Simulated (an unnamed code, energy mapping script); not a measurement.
# CrCl3 monolayer: exchange couplings from total energies (strain in the plane to area × 0.97), part 2 of 2

Wanted: the magnetic order of CrCl3 monolayer, its couplings and an estimate of its ordering temperature, by PBE+U (2.45 eV).

PBE with U = 2.45 eV on Cr d, ortho-atomic projectors; plane waves, U on orthogonalised atomic orbitals unless named otherwise, collinear spin, no spin–orbit coupling.

So far. Step 3 (Run 1 (parallel; cell A, 8 atoms)): The run ends ferromagnetic. Step 4 (Order 2: compensated +−, cell A of 8 atoms): The run ends antiferromagnetic, 13.30 meV a magnetic atom above the parallel order of its cell.

## (5) Order 3: parallel, cell B of 16 atoms

A new cell needs its own zero of energy.

File input.yaml:

```yaml
crystal:
  lattice:
    - [5.9053965829, -2.96431e-05, 0.0]
    - [-5.8973030141, 10.233115478, 0.0]
    - [0.0, 0.0, 17.680622]
  atoms:
    - { symbol: Cr, position: [0.48118025, 0.074542875, 0.500001], spin: 3.0 }
    - { symbol: Cr, position: [0.48118025, 0.574542875, 0.500001], spin: 3.0 }
    - { symbol: Cl, position: [0.814605, 0.0858015, 0.575459] }
    - { symbol: Cl, position: [0.814605, 0.5858015, 0.575459] }
    - { symbol: Cl, position: [0.458663, 0.4078305, 0.424543] }
    - { symbol: Cl, position: [0.458663, 0.9078305, 0.424543] }
    - { symbol: Cl, position: [0.4575795, 0.22945575, 0.575808] }
    - { symbol: Cl, position: [0.4575795, 0.72945575, 0.575808] }
    - { symbol: Cl, position: [0.1713545, 0.08634325, 0.424194] }
    - { symbol: Cl, position: [0.1713545, 0.58634325, 0.424194] }
    - { symbol: Cl, position: [0.170271, 0.4079685, 0.575459] }
    - { symbol: Cl, position: [0.170271, 0.9079685, 0.575459] }
    - { symbol: Cl, position: [0.814329, 0.2299975, 0.424543] }
    - { symbol: Cl, position: [0.814329, 0.7299975, 0.424543] }
    - { symbol: Cr, position: [0.14775375, 0.241256125, 0.500001], spin: 3.0 }
    - { symbol: Cr, position: [0.14775375, 0.741256125, 0.500001], spin: 3.0 }
magnetization:
  spin_polarized: true
kpoints:
  mp_grid: { grid: [5, 3, 1] }
hamiltonian:
  xc: pbe
  hubbard:
    sites:
      - { species: Cr, l: d, u_eff: 2.45 }
      - { site: 0, l: d, u_eff: 2.45, starting_ns: [{ spin: up, occupation_matrix: cr1_major }, { spin: down, occupation_matrix: cr1_minor }] }
      - { site: 1, l: d, u_eff: 2.45, starting_ns: [{ spin: up, occupation_matrix: cr1_major }, { spin: down, occupation_matrix: cr1_minor }] }
      - { site: 14, l: d, u_eff: 2.45, starting_ns: [{ spin: up, occupation_matrix: cr8_major }, { spin: down, occupation_matrix: cr8_minor }] }
      - { site: 15, l: d, u_eff: 2.45, starting_ns: [{ spin: up, occupation_matrix: cr8_major }, { spin: down, occupation_matrix: cr8_minor }] }
    projectors: ortho-atomic
    occupation_matrices:
      cr1_major:
        matrix:
          - [0.986, 0.0, 0.001, 0.0, 0.0]
          - [0.0, 0.594, 0.001, 0.271, -0.001]
          - [0.001, 0.001, 0.595, 0.0, -0.272]
          - [0.0, 0.271, 0.0, 0.8, 0.001]
          - [0.0, -0.001, -0.272, 0.001, 0.8]
      cr1_minor:
        matrix:
          - [0.077, 0.0, 0.0, 0.0, 0.0]
          - [0.0, 0.202, 0.0, -0.083, 0.0]
          - [0.0, 0.0, 0.201, 0.0, 0.083]
          - [0.0, -0.083, 0.0, 0.141, 0.0]
          - [0.0, 0.0, 0.083, 0.0, 0.141]
      cr8_major:
        matrix:
          - [0.986, 0.0, 0.001, 0.0, 0.0]
          - [0.0, 0.594, 0.001, 0.271, -0.001]
          - [0.001, 0.001, 0.595, 0.0, -0.272]
          - [0.0, 0.271, 0.0, 0.8, 0.001]
          - [0.0, -0.001, -0.272, 0.001, 0.8]
      cr8_minor:
        matrix:
          - [0.077, 0.0, 0.0, 0.0, 0.0]
          - [0.0, 0.202, 0.0, -0.083, 0.0]
          - [0.0, 0.0, 0.201, 0.0, 0.083]
          - [0.0, -0.083, 0.0, 0.141, 0.0]
          - [0.0, 0.0, 0.083, 0.0, 0.141]
scf:
  occupations: { method: fermi_dirac, width: 0.04 }
output:
  eigenvalues: true
```

Launch:

```
$ dft run input.yaml --threads 4 --pin off --max-ram 8192MiB --backend cpu --events-out ev --progress --plain --runs-dir out
```

Numbers of over 12 decimals in the logs are rounded to 6 here.

Output:

```text
[...]
Crystal: 16 atoms, lattice volume = 1068.448 Å³
Basis set: ecut = 420 eV, 20803 PW (Γ)
Bands: 92, of which v1, the nominal top of the filled ones, is band 70 counted from 1 (69 counted from 0)
Symmetry: 4 space group operations
[...]
k-points: 8 of 15
[...]
Starting moments: Σ|m| = 12 μB on 4 of 16 sites
[...]
k-point 1 ↑: bands = [... 66 lower, -4.2170, -4.2144, -4.1896, -4.1741, -4.1659, -4.1595, -3.8992, -3.8470, ... 18 higher]
  k-point 2 ↑: bands = [... 66 lower, -4.2051, -4.1973, -4.1791, -4.1359, -4.1010, -4.0318, -3.9091, -3.8522, ... 18 higher]
  k-point 7 ↓: bands = [... 66 lower, -0.1396, -0.1220, -0.0007, 0.0642, 0.1780, 0.1843, 0.2715, 0.3109, ... 18 higher]
Occupation matrices written to <dir>
[key lines of the parts left out:]
SCF converged after 20 iterations
Magnetization: 12.0000 μB (76.0000 up, 64.0000 down)
Free energy (F): -26477.371572 eV
Fermi energy:    -2.429801 eV
```

Run time: 56 s. Hardware: 4 threads of Arm Neoverse V1, shared host; peak memory 3.1 GiB.

The run ends ferromagnetic. For each magnetic atom its energy differs from the parallel run of the first cell by 0.00 meV, an error that one common reference would have brought in.

## (6) Order 4: compensated +−−+, cell B of 16 atoms

This order reverses 2 of the 3 neighbours at 3.41 Å, 4 of the 6 neighbours at 5.91 Å and 0 of the 3 neighbours at 6.82 Å, counted for an average magnetic atom.

Edit input.yaml of step 5 so:

```diff
@@ -7,3 +7,3 @@
     - { symbol: Cr, position: [0.48118025, 0.074542875, 0.500001], spin: 3.0 }
-    - { symbol: Cr, position: [0.48118025, 0.574542875, 0.500001], spin: 3.0 }
+    - { symbol: Cr, position: [0.48118025, 0.574542875, 0.500001], spin: -3.0 }
     - { symbol: Cl, position: [0.814605, 0.0858015, 0.575459] }
@@ -20,3 +20,3 @@
     - { symbol: Cl, position: [0.814329, 0.7299975, 0.424543] }
-    - { symbol: Cr, position: [0.14775375, 0.241256125, 0.500001], spin: 3.0 }
+    - { symbol: Cr, position: [0.14775375, 0.241256125, 0.500001], spin: -3.0 }
     - { symbol: Cr, position: [0.14775375, 0.741256125, 0.500001], spin: 3.0 }
@@ -32,4 +32,4 @@
       - { site: 0, l: d, u_eff: 2.45, starting_ns: [{ spin: up, occupation_matrix: cr1_major }, { spin: down, occupation_matrix: cr1_minor }] }
-      - { site: 1, l: d, u_eff: 2.45, starting_ns: [{ spin: up, occupation_matrix: cr1_major }, { spin: down, occupation_matrix: cr1_minor }] }
-      - { site: 14, l: d, u_eff: 2.45, starting_ns: [{ spin: up, occupation_matrix: cr8_major }, { spin: down, occupation_matrix: cr8_minor }] }
+      - { site: 1, l: d, u_eff: 2.45, starting_ns: [{ spin: up, occupation_matrix: cr1_minor }, { spin: down, occupation_matrix: cr1_major }] }
+      - { site: 14, l: d, u_eff: 2.45, starting_ns: [{ spin: up, occupation_matrix: cr8_minor }, { spin: down, occupation_matrix: cr8_major }] }
       - { site: 15, l: d, u_eff: 2.45, starting_ns: [{ spin: up, occupation_matrix: cr8_major }, { spin: down, occupation_matrix: cr8_minor }] }
```

Output:

```text
[...]
Crystal: 16 atoms, lattice volume = 1068.448 Å³
Basis set: ecut = 420 eV, 20803 PW (Γ)
Bands: 92, of which v1, the nominal top of the filled ones, is band 70 counted from 1 (69 counted from 0)
Symmetry: 2 space group operations
[...]
k-points: 8 of 15
[...]
Starting moments: Σ|m| = 12 μB on 4 of 16 sites
[...]
k-point 1 ↑: bands = [... 66 lower, -4.1741, -4.1363, -3.9895, -3.7424, -1.1305, -1.1212, -1.0937, -0.9874, ... 18 higher]
  k-point 2 ↑: bands = [... 66 lower, -4.1005, -4.0621, -4.0344, -3.7645, -1.1500, -1.1247, -1.0542, -1.0224, ... 18 higher]
  k-point 7 ↓: bands = [... 66 lower, -4.0613, -4.0304, -3.9834, -3.8602, -1.1748, -1.1395, -1.0609, -0.9968, ... 18 higher]
Occupation matrices written to <dir>
[key lines of the parts left out:]
SCF converged after 21 iterations
Magnetization: 0.0000 μB (70.0000 up, 70.0000 down)
Free energy (F): -26477.327400 eV
Fermi energy:    -2.470279 eV
```

Elapsed: 30 s, on 4 threads; peak memory 3.1 GiB.

The run ends antiferromagnetic, 11.04 meV a magnetic atom above the parallel order of its cell.

## (7) Order 5: compensated +−+−, cell B of 16 atoms

This order reverses 1 of the 3 neighbours at 3.41 Å, 4 of the 6 neighbours at 5.91 Å and 3 of the 3 neighbours at 6.82 Å, counted for an average magnetic atom.

Edit input.yaml of step 6 so:

```diff
@@ -20,4 +20,4 @@
     - { symbol: Cl, position: [0.814329, 0.7299975, 0.424543] }
-    - { symbol: Cr, position: [0.14775375, 0.241256125, 0.500001], spin: -3.0 }
-    - { symbol: Cr, position: [0.14775375, 0.741256125, 0.500001], spin: 3.0 }
+    - { symbol: Cr, position: [0.14775375, 0.241256125, 0.500001], spin: 3.0 }
+    - { symbol: Cr, position: [0.14775375, 0.741256125, 0.500001], spin: -3.0 }
 magnetization:
@@ -33,4 +33,4 @@
       - { site: 1, l: d, u_eff: 2.45, starting_ns: [{ spin: up, occupation_matrix: cr1_minor }, { spin: down, occupation_matrix: cr1_major }] }
-      - { site: 14, l: d, u_eff: 2.45, starting_ns: [{ spin: up, occupation_matrix: cr8_minor }, { spin: down, occupation_matrix: cr8_major }] }
-      - { site: 15, l: d, u_eff: 2.45, starting_ns: [{ spin: up, occupation_matrix: cr8_major }, { spin: down, occupation_matrix: cr8_minor }] }
+      - { site: 14, l: d, u_eff: 2.45, starting_ns: [{ spin: up, occupation_matrix: cr8_major }, { spin: down, occupation_matrix: cr8_minor }] }
+      - { site: 15, l: d, u_eff: 2.45, starting_ns: [{ spin: up, occupation_matrix: cr8_minor }, { spin: down, occupation_matrix: cr8_major }] }
     projectors: ortho-atomic
```

Output:

```text
[...]
Crystal: 16 atoms, lattice volume = 1068.448 Å³
Basis set: ecut = 420 eV, 20803 PW (Γ)
Bands: 92, of which v1, the nominal top of the filled ones, is band 70 counted from 1 (69 counted from 0)
Symmetry: 2 space group operations
[...]
k-points: 8 of 15
[...]
Starting moments: Σ|m| = 12 μB on 4 of 16 sites
[...]
k-point 1 ↑: bands = [... 66 lower, -4.0424, -4.0065, -3.9749, -3.8428, -1.1214, -1.0910, -1.0617, -1.0230, ... 18 higher]
  k-point 2 ↑: bands = [... 66 lower, -4.0753, -3.9647, -3.9192, -3.8765, -1.1291, -1.0976, -1.0459, -1.0342, ... 18 higher]
  k-point 7 ↓: bands = [... 66 lower, -4.0648, -4.0496, -3.8334, -3.8320, -1.1271, -1.1152, -1.0433, -1.0289, ... 18 higher]
Occupation matrices written to <dir>
[key lines of the parts left out:]
SCF converged after 20 iterations
Magnetization: 0.0000 μB (70.0000 up, 70.0000 down)
Free energy (F): -26477.348326 eV
Fermi energy:    -2.496455 eV
```

Elapsed: 29 s, on 4 threads; peak memory 3.1 GiB.

The run ends antiferromagnetic, 5.81 meV a magnetic atom above the parallel order of its cell.

## (8) Run 6 (uncompensated +++−; cell B, 16 atoms)

This order reverses 1.5 of the 3 neighbours at 3.41 Å, 2 of the 6 neighbours at 5.91 Å and 1.5 of the 3 neighbours at 6.82 Å, counted for an average magnetic atom.

Edit input.yaml of step 7 so:

```diff
@@ -7,3 +7,3 @@
     - { symbol: Cr, position: [0.48118025, 0.074542875, 0.500001], spin: 3.0 }
-    - { symbol: Cr, position: [0.48118025, 0.574542875, 0.500001], spin: -3.0 }
+    - { symbol: Cr, position: [0.48118025, 0.574542875, 0.500001], spin: 3.0 }
     - { symbol: Cl, position: [0.814605, 0.0858015, 0.575459] }
@@ -32,3 +32,3 @@
       - { site: 0, l: d, u_eff: 2.45, starting_ns: [{ spin: up, occupation_matrix: cr1_major }, { spin: down, occupation_matrix: cr1_minor }] }
-      - { site: 1, l: d, u_eff: 2.45, starting_ns: [{ spin: up, occupation_matrix: cr1_minor }, { spin: down, occupation_matrix: cr1_major }] }
+      - { site: 1, l: d, u_eff: 2.45, starting_ns: [{ spin: up, occupation_matrix: cr1_major }, { spin: down, occupation_matrix: cr1_minor }] }
       - { site: 14, l: d, u_eff: 2.45, starting_ns: [{ spin: up, occupation_matrix: cr8_major }, { spin: down, occupation_matrix: cr8_minor }] }
```

Output:

```text
[...]
Crystal: 16 atoms, lattice volume = 1068.448 Å³
Basis set: ecut = 420 eV, 20803 PW (Γ)
Bands: 92, of which v1, the nominal top of the filled ones, is band 70 counted from 1 (69 counted from 0)
Symmetry: 1 space group operations
[...]
k-points: 8 of 15 (time reversal used)
[...]
Starting moments: Σ|m| = 12 μB on 4 of 16 sites
[...]
k-point 1 ↑: bands = [... 66 lower, -4.2081, -4.1759, -4.1588, -4.0097, -3.9353, -3.8992, -3.7217, -1.1437, ... 18 higher]
  k-point 2 ↑: bands = [... 66 lower, -4.1619, -4.1466, -4.0884, -4.0308, -3.9173, -3.8639, -3.7472, -1.1528, ... 18 higher]
  k-point 7 ↓: bands = [... 66 lower, -3.9277, -1.1240, -1.0866, -0.1748, -0.1345, -0.0415, 0.1295, 0.1717, ... 18 higher]
Occupation matrices written to <dir>
[key lines of the parts left out:]
SCF converged after 21 iterations
Magnetization: 6.0000 μB (73.0000 up, 67.0000 down)
Free energy (F): -26477.341408 eV
Fermi energy:    -2.463844 eV
```

The job ended after 1.7 min (4 threads; peak memory 2.8 GiB).

The run ends ferrimagnetic, 7.54 meV a magnetic atom above the parallel order of its cell.

## (9) Mapping onto a Heisenberg model

Each energy difference is a sum of couplings weighted by the pairs that the order reverses. A few near shells are fitted to the differences by least squares. Energies are those extrapolated to zero occupation width, not the free energies F.

Energies from the parallel order of the same cell:

| order | atoms | energy (meV a magnetic atom) | moments (μB) | moments kept as typed | opposed neighbours at 3.41, 5.91, 6.82 Å |
| --- | --- | --- | --- | --- | --- |
| parallel in cell A | 8 | 0.00 | 2.72 | yes | 0, 0, 0 |
| compensated +− in cell A | 8 | 13.30 | 2.69 | yes | 3, 0, 3 |
| parallel in cell B | 16 | 0.00 | 2.72 | yes | 0, 0, 0 |
| compensated +−−+ in cell B | 16 | 11.04 | 2.70 | yes | 2, 4, 0 |
| compensated +−+− in cell B | 16 | 5.81 | 2.71 | yes | 1, 4, 3 |
| uncompensated +++− in cell B | 16 | 7.54 | 2.69 to 2.72 | yes | 1.5, 2, 1.5 |

Couplings from the energies, with E = −Σ J e·e over ordered pairs:

| pair | distance (Å) | neighbours | J (meV) |
| --- | --- | --- | --- |
| Cr–Cr | 3.41 | 3 | 2.32 |
| Cr–Cr | 5.91 | 6 | 0.222 |
| Cr–Cr | 6.82 | 3 | -0.0997 |

These orders cannot tell some unfitted shells from fitted ones: the value at 3.41 Å holds J(3.41) + 2 J(9.02); other unfitted shells add to the values wholly or in part.

Limits of this fit: couplings between layers, chains or clusters are absent from the fit or under 2 % of the largest, so temperatures below mark short-range order.

In mean field these couplings order at 61.8 K.

## (10) Monte Carlo

Mean field ignores fluctuations and overstates the ordering temperature, so the model is also sampled. The heat capacity peaks where order sets in.

Classical unit spins with these couplings on 22×22×1 copies of a cell that holds the lowest order (968 spins), heat-bath sweeps, cooled from random directions, 1149 sweeps to settle and 3449 measured at each temperature, averaged over 4 runs.

| T (K) | heat capacity (k_B a spin) |
| --- | --- |
| 7.41 | 1.05 |
| 12.7 | 1.11 |
| 20.6 | 1.21 |
| 25.8 | 1.42 |
| 31.1 | 1.66 |
| 39.0 | 1.25 |
| 44.3 | 0.91 |
| 49.5 | 0.76 |
| 54.8 | 0.60 |
| 62.7 | 0.44 |
| 67.9 | 0.37 |

The smoothed heat capacity has a broad peak at 30.2 K. An isotropic layer has no long-range order above 0 K, so no order parameter is shown.

## (11) Comparison

The first set of orders, under PBE+U (2.45 eV), strain in the plane to area × 1, took 22 min of CPU time summed over its finished orders (seed run apart), these 18 min.

| quantity | this set | first set |
| --- | --- | --- |
| J at 3.41 Å (3.46 Å in the first set), meV | 2.32 | 2.82 |
| J at 5.91 Å (6.00 Å in the first set), meV | 0.222 | 0.199 |
| J at 6.82 Å (6.92 Å in the first set), meV | -0.0997 | -0.0738 |
| ordering temperature, mean field, K | 61.8 | 73 |
| heat-capacity peak, Monte Carlo, K | 30.2 | 35.1 |

The coupling that led in the first set goes from 2.82 to 2.32 meV.

## (12) Results

| Quantity | Value |
| --- | --- |
| lowest order tried | parallel |
| largest fitted value (a combination of shells), Cr–Cr at 3.41 Å | 2.32 meV |
| ordering temperature, mean field | 61.8 K |
| heat-capacity peak, Monte Carlo | 30.2 K |

What this shows: Of the orders tried, CrCl3 monolayer (strain in the plane to area × 0.97) prefers parallel moments under PBE+U (2.45 eV). The largest fitted value is 2.3 meV, at 3.41 Å. It is a combination of shells that these orders cannot split, so neither its size nor its sign can be laid on that pair alone. The 4 differences hold only 3 independent equations for a pair model, so the fit of 3 couplings has none to spare and its small miss tests the pair form alone. In the fitted orders moments change by up to 1.4 % against the parallel run of the same cell, so their size stays put. The fitted couplings above 2 % of the largest link the moments within layers only, where isotropic couplings give no order above 0 K. The peak at 30.2 K marks where short-range order sets in on this finite lattice; real ordering needs anisotropy.

[Logs and program files are shortened in this print: banners, set-up blocks, solver, clock and traceback lines can be left out without a mark of their own.]

[Logs are printed without paths, hosts, clocks, repeated set-up lines and the standing remarks that a program may print on its own settings, such as how far it seeks lower states.]

[Hosts, paths, dates, database ids (printed as entryN), source tags and the programs' standing remarks are cut or masked in the printed files.]

[Where a cell is said to come from a database of computed structures, the database is the Materials Project.]
